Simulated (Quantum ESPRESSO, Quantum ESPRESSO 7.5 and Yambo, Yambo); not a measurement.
**SiC (P6_3mc): one start, several treatments of the self-energy**

Aim: compare treatments of exchange, screening and correlation for the gap of SiC (P6_3mc).

Method: PBE and many-body steps on it, plane waves, in Quantum ESPRESSO 7.5 and Yambo 5.3.0.

**What was measured.**

- Gap 3.26 eV: band gap at cryogenic temperature; bulk crystal (literature value) (quoted in “Silicon carbide diodes for neutron detection”, 2020, arxiv:2009.14696).

- Gap 3.285 eV: band gap at low temperature, quoted from earlier experiments; bulk crystal (quoted in “Excitation properties of the divacancy in 4H-SiC”, 2018, arxiv:1804.01167).

- Gap 3.2 eV: experimental band gap quoted from earlier work; bulk crystal (quoted in “Local vibrational modes of Si vacancy spin qubits in SiC”, 2020, arxiv:2002.00067).

## Step 1: The structure

The structure is hexagonal, space group P6_3mc (No. 186). Conventional cell: a = 3.076 Å, b = 3.076 Å, c = 10.071 Å, α = 90.00°, β = 90.00°, γ = 120.00°. Nearest to Si lie 4 C at 1.88 to 1.89 Å. Nearest to C lie 4 Si at 1.88 to 1.89 Å. C has 4 Si at 1.88 to 1.89 Å nearest. Farther neighbours are not listed.

The cell and positions are those that the Materials Project relaxed with its own functionals (PBE, PBE+U or r2SCAN), kept fixed.

## Step 2: Empty states on the mesh, 3×3×2 mesh, 545 bands

This step: Quantum ESPRESSO 7.5; DFT, PBE, plane waves, norm-conserving pseudopotentials.

The sums over transitions need many empty states on a uniform mesh; this step solves for them.

The input, pw.in:

```
&control
  calculation = 'nscf'
  prefix = 'x'
  outdir = 'o'
  pseudo_dir = 'pseudo'
/
&system
  ibrav = 0
  nat = 8
  ntyp = 2
  ecutwfc = 74.0
  nbnd = 545
  force_symmorphic = .true.
/
&electrons
  conv_thr = 1e-9
  electron_maxstep = 80
  diago_full_acc = .true.
  diago_thr_init = 5e-6
/
ATOMIC_SPECIES
  Si 28.085 Si.upf
  C 12.011 C.upf
CELL_PARAMETERS angstrom
  3.0756941497 -0.0000000000 0.0000000000
  -1.5378470748 2.6636292679 0.0000000000
  0.0000000000 0.0000000000 10.0706464800
ATOMIC_POSITIONS crystal
  Si 0.6666666667 0.3333333333 0.9378419800
  Si 0.3333333333 0.6666666667 0.4378419800
  Si 0.0000000000 0.0000000000 0.6878943800
  Si 0.0000000000 0.0000000000 0.1878943800
  C 0.6666666667 0.3333333333 0.7498025900
  C 0.3333333333 0.6666666667 0.2498025900
  C 0.0000000000 0.0000000000 0.5004600500
  C 0.0000000000 0.0000000000 0.0004600500
K_POINTS automatic
  3 3 2 0 0 0
```

Launch:

```
> OMP_NUM_THREADS=1 mpirun -n 4 pw.x -nk 4 -in pw.in > pw.out
```

The program printed:

```text
Program PWSCF v.7.5 starts

     This program is part of the open-source Quantum ESPRESSO suite
     for quantum simulation of materials; please cite
         "P. Giannozzi et al., J. Phys.:Condens. Matter 21 395502 (2009);
         "P. Giannozzi et al., J. Phys.:Condens. Matter 29 465901 (2017);
         "P. Giannozzi et al., J. Chem. Phys. 152 154105 (2020);
     in publications or presentations arising from this work. More details at

     Atomic positions and unit cell read from directory:
     o/x.save/

     Message from routine setup:
[...]
190.8797

          k = 0.0000 0.3849 0.0000 (  5986 PWs)   bands (ev):

[...]
44.2840  44.4361  44.9853  45.4475  46.1016  46.3343  47.6355  47.8242
     [... 57 further rows ...]
   190.2803 190.8706 191.0323 191.3582 191.7411 192.3143 192.8858 193.5881
   193.6147

          k = 0.0000 0.3849-0.1527 (  5978 PWs)   bands (ev):

     [... further k-points ...]

     highest occupied, lowest unoccupied level (ev):     9.6071   12.6184

     XML data file, pseudopotentials, collected wavefunctions

=------------------------------------------------------------------------------=
   JOB DONE.
=------------------------------------------------------------------------------=
```

Run time: 3.2 min. Hardware: 4 MPI ranks of Arm Neoverse N1, shared host; peak memory 1.4 GiB; 13 min of CPU time.

Numbers from this step:

| Property | Result |
| --- | --- |
| gap | 3.011 eV |
| k of the valence top | 0, 0, 0 |
| k of the conduction bottom | 0, 0.3333, 0 |
| least direct gap | 3.856 eV |
| k points computed | 6 |
| lowest point of the top converged band, above the valence top | 181.2726 eV |

On this mesh the gap is 3.011 eV.

The density comes from a self-consistent run that is not shown.

## Step 3: Conversion and set-up

This step: Yambo 5.3.0; conversion and set-up on PBE, plane waves, norm-conserving pseudopotentials.

The states are converted to the many-body program's format and the q mesh is built.

Launch:

```
> (cd o/x.save; p2y > p2y.log; mv SAVE ../..); yambo > setup.log
```

The program printed:

```text
 Yambo, version 5.3.0

 [02] CORE Variables Setup
 =========================

  [02.01] Unit cells
  ==================

  Cell kind             :  HCP
  Atoms in the cell     :  Si  C
  number of Si atoms    :   4
  number of C  atoms    :   4

  List of atomic masses
  Mass of Si    :  28.08500
  Mass of C     :  12.01100

  List of atomic coordinates    : [cc]
  Si1       :   2.90611   1.67784  17.84785  order 1
  Si2       : -0.22762E-09   3.3557       8.3325      order 2
  Si3       :   0.00000   0.00000  13.09116  order 3
[...]
IBZ Q-points                                      :   6
 BZ  Q-points                                      :  18

 K/Q-points units:
 rlu = crystal or reduced units; cc = cartesian coordinates; iku = interal k-units

 Q [1]          [rlu]:  0.000000  0.000000  0.000000
 Q [2]          [rlu]:  0.000000  0.000000 -0.500000
 Q [3]          [rlu]:  0.31044E-17  0.33333       0.0000
 Q [4]          [rlu]:  0.31044E-17  0.33333     -0.50000
 Q [5]          [rlu]:  0.333333  0.333333  0.000000
 Q [6]          [rlu]:  0.333333  0.333333 -0.500000

  [03.01] X indexes
  =================

   [03.01.01] Sigma indexes
   ========================

 [06] Game Over & Game summary
```

## Step 4: G0W0, Godby-Needs plasmon pole

G0W0 replaces the xc potential by the self-energy, built once from these orbitals. Only a window of levels is corrected, while the sums run over the empty bands that the input names.

This step: G0W0 on PBE, plane waves, norm-conserving pseudopotentials.

The input, gw2.in:

```
HF_and_locXC
gw0
dyson
ppa
em1d
rim_cut
RandQpts= 1000000
RandGvec= 1 RL
EXXRLvcs= 74 Ry
VXCRLvcs= 296 Ry
Chimod= "HARTREE"
% BndsRnXp
 1 | 232 |
%
NGsBlkXp= 10.5 Ry
% LongDrXp
 1 | 1 | 1 |
%
% GbndRnge
 1 | 232 |
%
DysSolver= "n"
ExtendOut
PPAPntXp= 27.21138 eV
% QPkrange
 1 | 1 | 15 | 18 |
 3 | 3 | 15 | 18 |
%
```

Launch:

```
> OMP_NUM_THREADS=1 mpirun -n 4 yambo -F gw2.in -J gw2 -C gw2 > gw2.log
```

The program printed:

```text
 Yambo, version 5.3.0

 [02] CORE Variables Setup
 =========================

  [... cell, symmetries and grids as in the set-up ...]

  [02.05] Energies & Occupations
  ==============================

  [X] === General ===
  [X] Electronic Temperature                        :  0.000000  0.000000 [eV K]
  [X] Bosonic    Temperature                        :  0.000000  0.000000 [eV K]
  [X] Finite Temperature mode                       : no
  [X] El. density                                   :  0.38786E+24 [cm-3]
  [X] Fermi Level                                   :  9.607050 [eV]

  [X] === Gaps and Widths ===
  [X] Conduction Band Min                           :  3.011370 [eV]
  [X] Valence Band Max                              :  0.000000 [eV]
  [X] Filled Bands                                  :  16
  [X] Empty Bands                                   :    17   545
  [X] Direct Gap                                    :  3.856449 [eV]
  [X] Direct Gap localized at k                     :  3
  [X] Indirect Gap                                  :  3.011370 [eV]
  [X] Indirect Gap between kpts                     :  1  3
  [X] Last valence band width                       :  2.457014 [eV]
  [X] 1st conduction band width                     :  2.308218 [eV]

 [03] Transferred momenta grid and indexing
 ==========================================

 IBZ Q-points                                      :   6
 BZ  Q-points                                      :  18

 K/Q-points units:
 rlu = crystal or reduced units; cc = cartesian coordinates; iku = interal k-units

 Q [1]          [rlu]:  0.000000  0.000000  0.000000
 Q [2]          [rlu]:  0.000000  0.000000 -0.500000
 Q [3]          [rlu]:  0.31044E-17  0.33333       0.0000
 Q [4]          [rlu]:  0.31044E-17  0.33333     -0.50000
 Q [5]          [rlu]:  0.333333  0.333333  0.000000
 Q [6]          [rlu]:  0.333333  0.333333 -0.500000

 [04] Coloumb potential Random Integration (RIM)
 ===============================================

  [04.01] RIM initialization
  ==========================

  * Diagonal components only detected *

  8 x (sBL volume)        :  0.198010 [a.u.]
  sBZ random points       :  1000000
  Points outside the sBZ  :   7994252
  RL volume               :  0.445522 [a.u.]
  Integrated volume       :  0.445842 [a.u.]

  [04.02] RIM integrals
  =====================

  Gamma point sphere radius             :  0.105725 [a.u.]
  Points outside the sphere             :   812974
  [Int_sBZ(q=0) 1/q^2]*(Vol_sBZ)^(-1/3) =:  7.219046
                                 should be <:  7.795600

  Summary of Coulomb integrals for non-metallic bands |Q|[au] RIM/Bare

  Q [1] 0.100000E-4 0.926041 * Q [2] 0.165080 0.635036
  Q [3] 0.416089 1.145420 * Q [4] 0.447640 1.089992
  Q [5] 0.720687 1.044714 * Q [6] 0.739352 1.038534

 [WARNING] [Xp] User bands 1-232 break level degeneracy

 [05] Dipoles
 ============

  [05.01] Setup: observables and procedures
  =========================================

  [WARNING] [x,Vnl] slows the Dipoles computation. To neglect it rename the ns.kb_pp file

 [06] Dynamic Dielectric Matrix (PPA)
 ====================================

 [WR./gw2//ndb.pp]---------------------------------------------------------------
  Brillouin Zone Q/K grids (IBZ/BZ)                :   6  18   6  18
  RL vectors                                       :   7575 [WF]
  Coulomb cutoff potential                         : none
  Electronic Temperature                           :  0.000000 [K]
  Bosonic    Temperature                           :  0.000000 [K]
  PPA    diel. fun.  energies                      : Perdew, Burke & Ernzerhof(X)+Perdew, Burke & Ernzerhof(C)
  wavefunctions                                    : Perdew, Burke & Ernzerhof(X)+Perdew, Burke & Ernzerhof(C)
  Global Gauge                                     : length
  X matrix size                                    :  277
  X band range                                     :    1  232
  X e/h energy range                               : -1.000000 -1.000000 [eV]
  X Time ordering                                  : R
  X Hxc Kernel                                     : HARTREE
  X Drude frequency                                :  0.000000  0.000000
  X poles                                          :  100.0000 [o/o]
  RL vectors in the sum                            :   7575
  [r,Vnl] included                                 : yes
  Field direction                                  :  0.577350E-5  0.577350E-5  0.577350E-5
  BZ energy Double Grid                            : no
  BZ energy DbGd points                            : 0
  BZ Q point size factor                           : -1.000000
  X Optical Averaged directions                    : none

 [07] Local Exchange-Correlation + Non-Local Fock
 ================================================

 [VXC] Plane waves :   47781
 [EXS] Plane waves :   5987

 QP @ state[ 1 ] K range:  1  1
 QP @ state[ 1 ] b range:  15  18
 QP @ state[ 2 ] K range:  3  3
 QP @ state[ 2 ] b range:  15  18

 [xc] Functional : Perdew, Burke & Ernzerhof(X)+Perdew, Burke & Ernzerhof(C)
 [xc] LIBXC used to calculate xc functional
  PP Number of Atomic Species                      :  2
  NLCC RL compoments                               :   47781
  PP Number of Atomic Species                      :  2
  NLCC RL compoments                               :   47781

 [xc] E_xc :  -12.24063 [Ha]
      E_xc :  -24.48127 [Ry]

  Local XC kind (lXC) : Perdew, Burke & Ernzerhof(X)+Perdew, Burke & Ernzerhof(C)
  Non-Local XC kind (nlXC) : Hartree-Fock

  Corrections @ K [1] :  [eV]
 <15|nlXC|15> = -18.27240  0.29929E-17 <15|lXC|15> = -15.02830  0.18876E-15
 <16|nlXC|16> = -18.27292 -0.86058E-18 <16|lXC|16> = -15.02830  0.37768E-15
 <17|nlXC|17> = -6.581981 -0.66638E-18 <17|lXC|17> = -12.10234  0.18881E-15
 <18|nlXC|18> = -6.394354  0.21100E-17 <18|lXC|18> = -12.01083  0.37765E-15

  Corrections @ K [3] :  [eV]
 <15|nlXC|15> = -17.23272 -0.31895E-16 <15|lXC|15> = -14.05953 -0.94401E-16
 <16|nlXC|16> = -18.17055  0.13125E-16 <16|lXC|16> = -14.66267 -0.56640E-15
 <17|nlXC|17> = -6.013719 -0.41376E-17 <17|lXC|17> = -10.76830 -0.47200E-16
 <18|nlXC|18> = -6.131333  0.11497E-17 <18|lXC|18> = -10.83706  0.70808E-16

 [08] Dyson equation: Newton solver
 ==================================

  [08.01] G0W0 (W PPA)
  ====================

  [  GW  ] Bands range     :    1  232
  [GW/PPA] G damping       :  0.100000 [eV]

  QP @ state[ 1 ] K range:  1  1
  QP @ state[ 1 ] b range:  15  18
  QP @ state[ 2 ] K range:  3  3
  QP @ state[ 2 ] b range:  15  18

   Sc/G bands                                       :    1  232
   Sc/G damping                                     :  0.100000 ev
   Sc bands terminator                              : no
   Sx RL components                                 :   5987

   QP @ state[ 1 ] K range                          :  1  1
   QP @ state[ 1 ] b range                          :  15  18
   QP @ state[ 2 ] K range                          :  3  3
   QP @ state[ 2 ] b range                          :  15  18
   GF energies kind                                 : Perdew, Burke & Ernzerhof(X)+Perdew, Burke & Ernzerhof(C)
   GF WF`s kind                                     : Perdew, Burke & Ernzerhof(X)+Perdew, Burke & Ernzerhof(C)
   Xs energies kind                                 : Perdew, Burke & Ernzerhof(X)+Perdew, Burke & Ernzerhof(C)
   Xs WF`s kind                                     : Perdew, Burke & Ernzerhof(X)+Perdew, Burke & Ernzerhof(C)

 [11] Game Over & Game summary
```

This step gave:

| Item | Value |
| --- | --- |
| G0W0 gap on the points computed | 3.769 eV |
| starting gap on the mesh | 3.011 eV |
| k of the valence top | 0, 0, 0 |
| k of the conduction bottom | 0, 0.3333, 0 |
| least direct G0W0 gap on the computed points | 4.725 eV |
| Z at the valence top | 0.7925 |
| Z at the conduction bottom | 0.8149 |

The gap on the mesh goes from 3.01 eV to 3.77 eV, a correction of +0.76 eV.

[end of part 1 of 2]

[Paths, hosts, dates, memory and timing lines, banners, echoed tables and standing remarks are left out of the program output.]

[Logs are printed without paths, hosts, clocks, repeated set-up lines and the standing remarks that a program may print on its own settings, such as how far it seeks lower states.]

[Runs of the session that timed out or met a known fault of the program may be left out.]

[Hosts, paths, dates, database ids (printed as entryN), source tags and the programs' standing remarks are cut or masked in the printed files.]
